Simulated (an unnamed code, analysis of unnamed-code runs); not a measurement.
# TlF3 (Pnma), nudged elastic band: V_F hop (2.6 Å) (q = +1), part 4 of 5

How high is the barrier when F changes place in TlF3 (Pnma)? The case: V_F hop (2.6 Å), charge +1, in a cell of 64 host atoms with 1 F taken out.

unnamed code; plane-wave PAW DFT, PBEsol; nudged elastic band between two relaxed defect structures at fixed charge in a uniform background.

So far, barrier forward (eV): step 4 (nudged elastic band, charge +1) 0.194.

## Step 5: Single point at the start point, PBEsol, denser k-mesh

Three single points on a mesh of more k-points (start, top, end) test the sampling. The start is shown; top and end are run alike.

This step: plane-wave PAW DFT, PBEsol; single point of a defect supercell on a structure of the PBEsol path.

qp1.start.mesh/input.yaml reads:

```yaml
crystal:
  lattice:
    - [-5.86865202, 7.07798335, 4.89000727]
    - [5.86865202, -7.07798335, 4.89000727]
    - [5.86865202, 7.07798335, -4.89000727]
  atoms:
    - { symbol: Tl, position: [0.3506222, 0.28129755, 0.69663804] }
    - { symbol: Tl, position: [0.36014549, 0.79896475, 0.18933449] }
[... 10 atom lines left out ...]
    - { symbol: Tl, position: [0.12926323, 0.17843601, 0.29406539] }
[... 3 atom lines left out ...]
    - { symbol: F, position: [0.37880697, 0.24736985, 0.29420843] }
[... 3 atom lines left out ...]
    - { symbol: F, position: [0.20392112, 0.10629476, 0.45595961] }
[... 3 atom lines left out ...]
    - { symbol: F, position: [0.16044004, 0.40990659, 0.42854972] }
[... 9 atom lines left out ...]
    - { symbol: F, position: [0.93418366, 0.0768485, 0.39004852] }
[... 2 atom lines left out ...]
    - { symbol: F, position: [0.43505946, 0.54234139, 0.84140826] }
[... 3 atom lines left out ...]
    - { symbol: F, position: [0.0574172, 0.93660628, 0.12712862] }
[... 3 atom lines left out ...]
    - { symbol: F, position: [0.06423827, 0.92262833, 0.60391733] }
    - { symbol: F, position: [0.53568635, 0.40929557, 0.59811211] }
[... 5 atom lines left out ...]
    - { symbol: F, position: [0.38223903, 0.07938966, 0.62354903] }
[... 6 atom lines left out ...]
    - { symbol: F, position: [0.11827334, 0.25381966, 0.70520975] }
[... 2 atom lines left out ...]
    - { symbol: F, position: [0.60702592, 0.74575005, 0.69568759] }
total_charge: 1
basis:
  ecutwfc: 420
  xc_grid: 2
hamiltonian:
  xc: pbesol
kpoints:
  mp_grid: { grid: [2, 2, 2], shift: [0.5, 0.5, 0.5] }
scf:
  occupations: { method: fixed }
  max_iter: 80
output:
  forces: true
  eigenvalues: true
checkpoint:
  write: "../qp1.start.mesh.run"
  compress: false
  write_wavefunctions: false
  write_every: 100000
```

Run with:

```
$ dft run input.yaml --threads 8 --pin off --max-ram 14131MiB --backend cpu --events-out ev --progress --plain --runs-dir out
```

Numbers of over 12 decimals in the logs are rounded to 6 here.

What it wrote:

```text
[...]
Crystal: 63 atoms, lattice volume = 812.489 Å³
Basis set: ecut = 420 eV, 15917 PW (Γ), exchange–correlation on 144×144×144 points (8 copies of the dense FFT grid, shifted against one another)
Bands: 331, of which v1, the nominal top of the filled ones, is band 268 counted from 1 (267 counted from 0)
Symmetry: 1 space group operations
[...]
k-points: 4 of 8 (time reversal used)
[...]
SCF iter   1: F=—  HF=-218338.710301 eV  |F-HF|=—  |Δ(HF+E_count)|=         —  Δρ=1.29e-2  dr2=7.22e-1  ethr=1.77e-3  ⟨swp⟩=5.0  Hψ=4120  notcnv=0  defer=239
[...]
SCF iter   3: F=—  HF=-218338.507944 eV  |F-HF|=—  |Δ(HF+E_count)|=   5.17e-3  Δρ=1.44e-3  dr2=6.47e-3  ethr=3.68e-6  ⟨swp⟩=2.0  Hψ=1664  notcnv=0  defer=164
[...]
E sigma→0 (E₀):  -218338.508938 eV
Fermi energy:    4.179049 eV
[...]
--- Forces (eV/Å), atoms counted from 1 ---
  atom   1  Tl    -0.01411468    -0.01720349     0.02154516
  atom   2  Tl     0.00384393     0.00520094     0.01094757
  [... 10 atoms left out ...]
  atom  13  Tl     0.02947135     0.01762250    -0.01097502
  [... 3 atoms left out ...]
  atom  17  F      0.00569382     0.01067471     0.00211424
  [... 3 atoms left out ...]
  atom  21  F     -0.01412509     0.00026335    -0.00552396
  [... 3 atoms left out ...]
  atom  25  F      0.05113416    -0.01015211     0.00947999
  [... 9 atoms left out ...]
  atom  35  F     -0.03269556    -0.00061076     0.01496596
  [... 2 atoms left out ...]
  atom  38  F      0.02611964     0.00070647     0.01942302
  [... 8 atoms left out ...]
  atom  47  F      0.03079615     0.00277225    -0.03324012
  [... 5 atoms left out ...]
  atom  53  F     -0.00916833     0.01813301    -0.00286803
  [... 6 atoms left out ...]
  atom  60  F     -0.00950070    -0.01879034    -0.00106727
  [... 3 atoms left out ...]
  max |Σ_I F_I| component: 1.77e-5 eV/Å
--- Band table (eV) ---
[...]
[... further k-points left out ...]
[key lines of the parts left out:]
SCF converged after 10 iterations
Free energy (F): -218338.508938 eV
```

Elapsed: 30 s, on 8 threads of Arm Neoverse V2, shared host; peak memory 4.7 GiB.

Read from the output:

| Item | Value |
| --- | --- |
| free energy | -218338.5089 eV |

## Step 6: Barrier from single points, PBEsol, denser k-mesh

Analysis of the runs above: barrier from PBEsol single points on the PBEsol path.

It gives:

```
barrier forward  : 0.2148 eV
barrier backward : 0.2149 eV
end less start   : -7.18e-5 eV
```

This gives 0.215 eV against the band's 0.194 eV (backward 0.215 against 0.194 eV), so the sampling matters here.

## Step 7: Single point at the start point, r2SCAN

Three single points with a meta-GGA, at its higher cutoff of 500 eV, show what it does to the barrier on the path found. The start is shown; top and end are run alike.

This step: plane-wave PAW DFT, r2SCAN; single point of a defect supercell on a structure of the PBEsol path.

qp1.start.r2scan/input.yaml, as its differences from qp1.start.mesh/input.yaml of step 5:

```diff
@@ -33,8 +33,8 @@
 basis:
-  ecutwfc: 420
+  ecutwfc: 500
   xc_grid: 2
 hamiltonian:
-  xc: pbesol
+  xc: r2scan
 kpoints:
-  mp_grid: { grid: [2, 2, 2], shift: [0.5, 0.5, 0.5] }
+  mp_grid: { grid: [1, 1, 1] }
 scf:
@@ -46,3 +46,3 @@
 checkpoint:
-  write: "../qp1.start.mesh.run"
+  write: "../qp1.start.r2scan.run"
   compress: false
```

What it wrote:

```text
[...]
Crystal: 63 atoms, lattice volume = 812.489 Å³
Basis set: ecut = 500 eV, 20605 PW (Γ), exchange–correlation on 160×160×160 points (8 copies of the dense FFT grid, shifted against one another)
Bands: 331, of which v1, the nominal top of the filled ones, is band 268 counted from 1 (267 counted from 0)
Symmetry: 1 space group operations
[...]
k-points: 1
[...]
SCF iter   1: F=—  HF=-221391.329419 eV  |F-HF|=—  |Δ(HF+E_count)|=         —  Δρ=1.94e-2  dr2=2.27e0  dr2_τ=2.14e0  ethr=1.77e-3  ⟨swp⟩=5.0  Hψ=1053  notcnv=0  defer=58
[...]
SCF iter   9: F=-221391.461214 eV  HF=-221391.461214 eV  |F-HF|=4.23e-8  |Δ(HF+E_count)|=   3.22e-7  Δρ=2.32e-6  dr2=4.80e-8  dr2_τ=5.67e-9  ethr=1.87e-11  ⟨swp⟩=9.0  Hψ=1479  notcnv=0
SCF 1 converged in 9 iterations: F = -221391.461214 eV  dr2 = 4.80e-8
[...]
SCF converged after 9 iterations
Free energy (F): -221391.461214 eV
[...]
Internal energy: -221391.461214 eV  (E = F + TS)
E sigma→0 (E₀):  -221391.461214 eV
Fermi energy:    3.688968 eV
[...]
--- Forces (eV/Å), atoms counted from 1 ---
  atom   1  Tl     0.01049695     0.00538250     0.00414004
  atom   2  Tl     0.03079301    -0.00668513     0.02362087
  [... 10 atoms left out ...]
  atom  13  Tl     0.00609656    -0.00202089    -0.01110302
  [... 3 atoms left out ...]
  atom  17  F     -0.00888724     0.00457494     0.00856737
  [... 3 atoms left out ...]
  atom  21  F     -0.00175707    -0.00250966     0.00825614
  [... 3 atoms left out ...]
  atom  25  F      0.00321134    -0.01462816     0.01253835
  [... 9 atoms left out ...]
  atom  35  F     -0.00268585    -0.00055886     0.01639723
  [... 2 atoms left out ...]
  atom  38  F     -0.00335966     0.02140074     0.03192522
  [... 8 atoms left out ...]
  atom  47  F      0.00767269     0.01580108    -0.03867531
  [... 5 atoms left out ...]
  atom  53  F      0.00576276     0.01658915     0.01102229
  [... 6 atoms left out ...]
  atom  60  F     -0.01709898    -0.01392574    -0.01098143
  [... 3 atoms left out ...]
  max |Σ_I F_I| component: 8.70e-4 eV/Å
--- Band table (eV) ---
[...]
```

The job ended after 7.6 s (8 threads; peak memory 1.6 GiB; 54 s of CPU time).

Read from the output:

- free energy: -221391.4612 eV

## Step 8: Barrier from single points, r2SCAN

Analysis of the runs above: barrier from r2SCAN single points on the PBEsol path.

It gives:

```yaml
barrier_forward: 0.2099 eV
barrier_backward: 0.2099 eV
end_less_start: -5.83e-5 eV
```

This gives 0.210 eV against the band's 0.194 eV.

## Step 9: Single point at the top of the path, PBEsol

A single point at the top of the band gives the levels near the gap and the populations there.

This step: plane-wave PAW DFT, PBEsol; single point of a defect supercell on a structure of the PBEsol path.

qp1.top.probe/input.yaml reads:

```yaml
crystal:
  lattice:
    - [-5.86865202, 7.07798335, 4.89000727]
    - [5.86865202, -7.07798335, 4.89000727]
    - [5.86865202, 7.07798335, -4.89000727]
  atoms:
    - { symbol: Tl, position: [0.36675786, 0.30191561, 0.70801303] }
    - { symbol: Tl, position: [0.36070438, 0.79942319, 0.1889245] }
[... 10 atom lines left out ...]
    - { symbol: Tl, position: [0.13288878, 0.19969989, 0.28943252] }
[... 3 atom lines left out ...]
    - { symbol: F, position: [0.38146936, 0.24742492, 0.28587831] }
[... 3 atom lines left out ...]
    - { symbol: F, position: [0.24996368, 0.2503372, 0.49845823] }
[... 3 atom lines left out ...]
    - { symbol: F, position: [0.13413112, 0.41971845, 0.39956853] }
[... 9 atom lines left out ...]
    - { symbol: F, position: [0.93064429, 0.07566362, 0.38319715] }
[... 2 atom lines left out ...]
    - { symbol: F, position: [0.43718688, 0.55358337, 0.8565002] }
[... 3 atom lines left out ...]
    - { symbol: F, position: [0.06330354, 0.94828452, 0.14169688] }
[... 3 atom lines left out ...]
    - { symbol: F, position: [0.05988122, 0.9235661, 0.60065707] }
    - { symbol: F, position: [0.56949174, 0.42643829, 0.61452165] }
[... 5 atom lines left out ...]
    - { symbol: F, position: [0.36566726, 0.08196072, 0.59797754] }
[... 6 atom lines left out ...]
    - { symbol: F, position: [0.11896929, 0.25453198, 0.71155969] }
[... 2 atom lines left out ...]
    - { symbol: F, position: [0.60464763, 0.7413395, 0.69447398] }
total_charge: 1
basis:
  ecutwfc: 420
  xc_grid: 2
hamiltonian:
  xc: pbesol
kpoints:
  mp_grid: { grid: [1, 1, 1] }
scf:
  occupations: { method: fixed }
  max_iter: 80
output:
  forces: true
  eigenvalues: true
  eigenstates: { localisation: true }
  populations: true
  write_density: true
  write_potential: true
  volumetric_format: npy
  elf: true
checkpoint:
  write: "../qp1.top.probe.run"
  compress: false
  write_wavefunctions: false
  write_every: 100000
```

What it wrote:

```text
[...]
Crystal: 63 atoms, lattice volume = 812.489 Å³
Basis set: ecut = 420 eV, 15917 PW (Γ), exchange–correlation on 144×144×144 points (8 copies of the dense FFT grid, shifted against one another)
Bands: 331, of which v1, the nominal top of the filled ones, is band 268 counted from 1 (267 counted from 0)
Symmetry: 1 space group operations
[...]
k-points: 1
[...]
SCF iter   1: F=—  HF=-218338.105431 eV  |F-HF|=—  |Δ(HF+E_count)|=         —  Δρ=1.28e-2  dr2=6.75e-1  ethr=1.77e-3  ⟨swp⟩=5.0  Hψ=1036  notcnv=0  defer=58
[...]
SCF iter  10: F=-218337.916900 eV  HF=-218337.916900 eV  |F-HF|=1.98e-9  |Δ(HF+E_count)|=   1.91e-8  Δρ=1.90e-6  dr2=2.62e-8  ethr=1.87e-11  ⟨swp⟩=6.0  Hψ=1944  notcnv=0
SCF 1 converged in 10 iterations: F = -218337.916900 eV  dr2 = 2.62e-8
[...]
SCF converged after 10 iterations
Free energy (F): -218337.916900 eV
[...]
atom  35  F     -0.00092848    -0.00229194     0.00059919
  [... 2 atoms left out ...]
  atom  38  F     -0.00185986    -0.00242736     0.00211464
  [... 8 atoms left out ...]
  atom  47  F      0.00644742     0.00048056    -0.00236948
  [... 5 atoms left out ...]
  atom  53  F      0.00040010    -0.00041691    -0.00384863
[...]
atom  60  F     -0.00550097    -0.00311770     0.00267635
[...]
max |Σ_I F_I| component: 4.42e-6 eV/Å
--- Band table (eV) ---
[...]
--- Löwdin populations: 63 sites ---
  site symbol       q [e]
     0     Tl     11.6765
     1     Tl     11.6960
[...]
12     Tl     11.6764
[...]
16      F      7.3930
[...]
20      F      7.4177
[...]
24      F      7.3848
[...]
34      F      7.3984
[...]
37      F      7.3953
  [... 8 atoms left out ...]
    46      F      7.3984
  [... 5 atoms left out ...]
    52      F      7.3847
  [... 6 atoms left out ...]
    59      F      7.3928
  [... 3 atoms left out ...]
  spilling = 0.002790 (of n_electrons = 536.000000)
[key lines of the parts left out:]
Fermi energy:    4.345509 eV
```

Run time: 6.9 s. Hardware: 8 threads; peak memory 1.1 GiB.

This step gave:

- free energy: -218337.9169 eV

States next to the filling edge at the first k-point, on the run's own zero (eigenstates.tsv). The participation number counts the atoms that a state is spread over, of 63; bands count from 0.

| spin | band | energy (eV) | occupation | participation | largest share on | share |
| --- | --- | --- | --- | --- | --- | --- |
| both | 262 | 4.056 | 2.00 | 18.0 | F47 | 0.11 |
| both | 263 | 4.072 | 2.00 | 27.6 | F33 | 0.06 |
| both | 264 | 4.088 | 2.00 | 24.8 | F60 | 0.09 |
| both | 265 | 4.125 | 2.00 | 23.1 | F48 | 0.08 |
| both | 266 | 4.176 | 2.00 | 15.7 | F37 | 0.11 |
| both | 267 | 4.346 | 2.00 | 4.7 | F21 | 0.30 |
| both | 268 | 5.548 | 0.00 | 54.4 | Tl11 | 0.03 |
| both | 269 | 8.225 | 0.00 | 27.9 | Tl10 | 0.10 |
| both | 270 | 8.233 | 0.00 | 42.8 | Tl6 | 0.06 |
| both | 271 | 8.271 | 0.00 | 44.1 | Tl3 | 0.05 |
| both | 272 | 8.307 | 0.00 | 42.3 | Tl11 | 0.06 |

Under PBEsol at the zone centre alone, the highest filled state is spread over 5 of 63 atoms, and the lowest empty one, 1.20 eV above it, is spread over 54 of 63 atoms.

Löwdin populations of the atoms near the centre, and their excess over far atoms of the same element, which can also hold differences between inequivalent host sites (the log counts sites from 0):

| atom | distance from the centre (Å) | electrons | excess |
| --- | --- | --- | --- |
| F21 | 0.03 | 7.418 | 0.026 |
| Tl1 | 2.11 | 11.677 | -0.021 |
| Tl13 | 2.16 | 11.676 | -0.022 |
| F35 | 2.61 | 7.398 | 0.007 |
| F47 | 2.62 | 7.398 | 0.007 |
| F60 | 2.66 | 7.393 | 0.001 |
| F17 | 2.72 | 7.393 | 0.001 |
| F53 | 3.00 | 7.385 | -0.007 |

[end of part 4 of 5]

[Logs are printed without paths, hosts, clocks, repeated set-up lines and the standing remarks that a program may print on its own settings, such as how far it seeks lower states.]

[Hosts, paths, dates, database ids (printed as entryN), source tags and the programs' standing remarks are cut or masked in the printed files.]
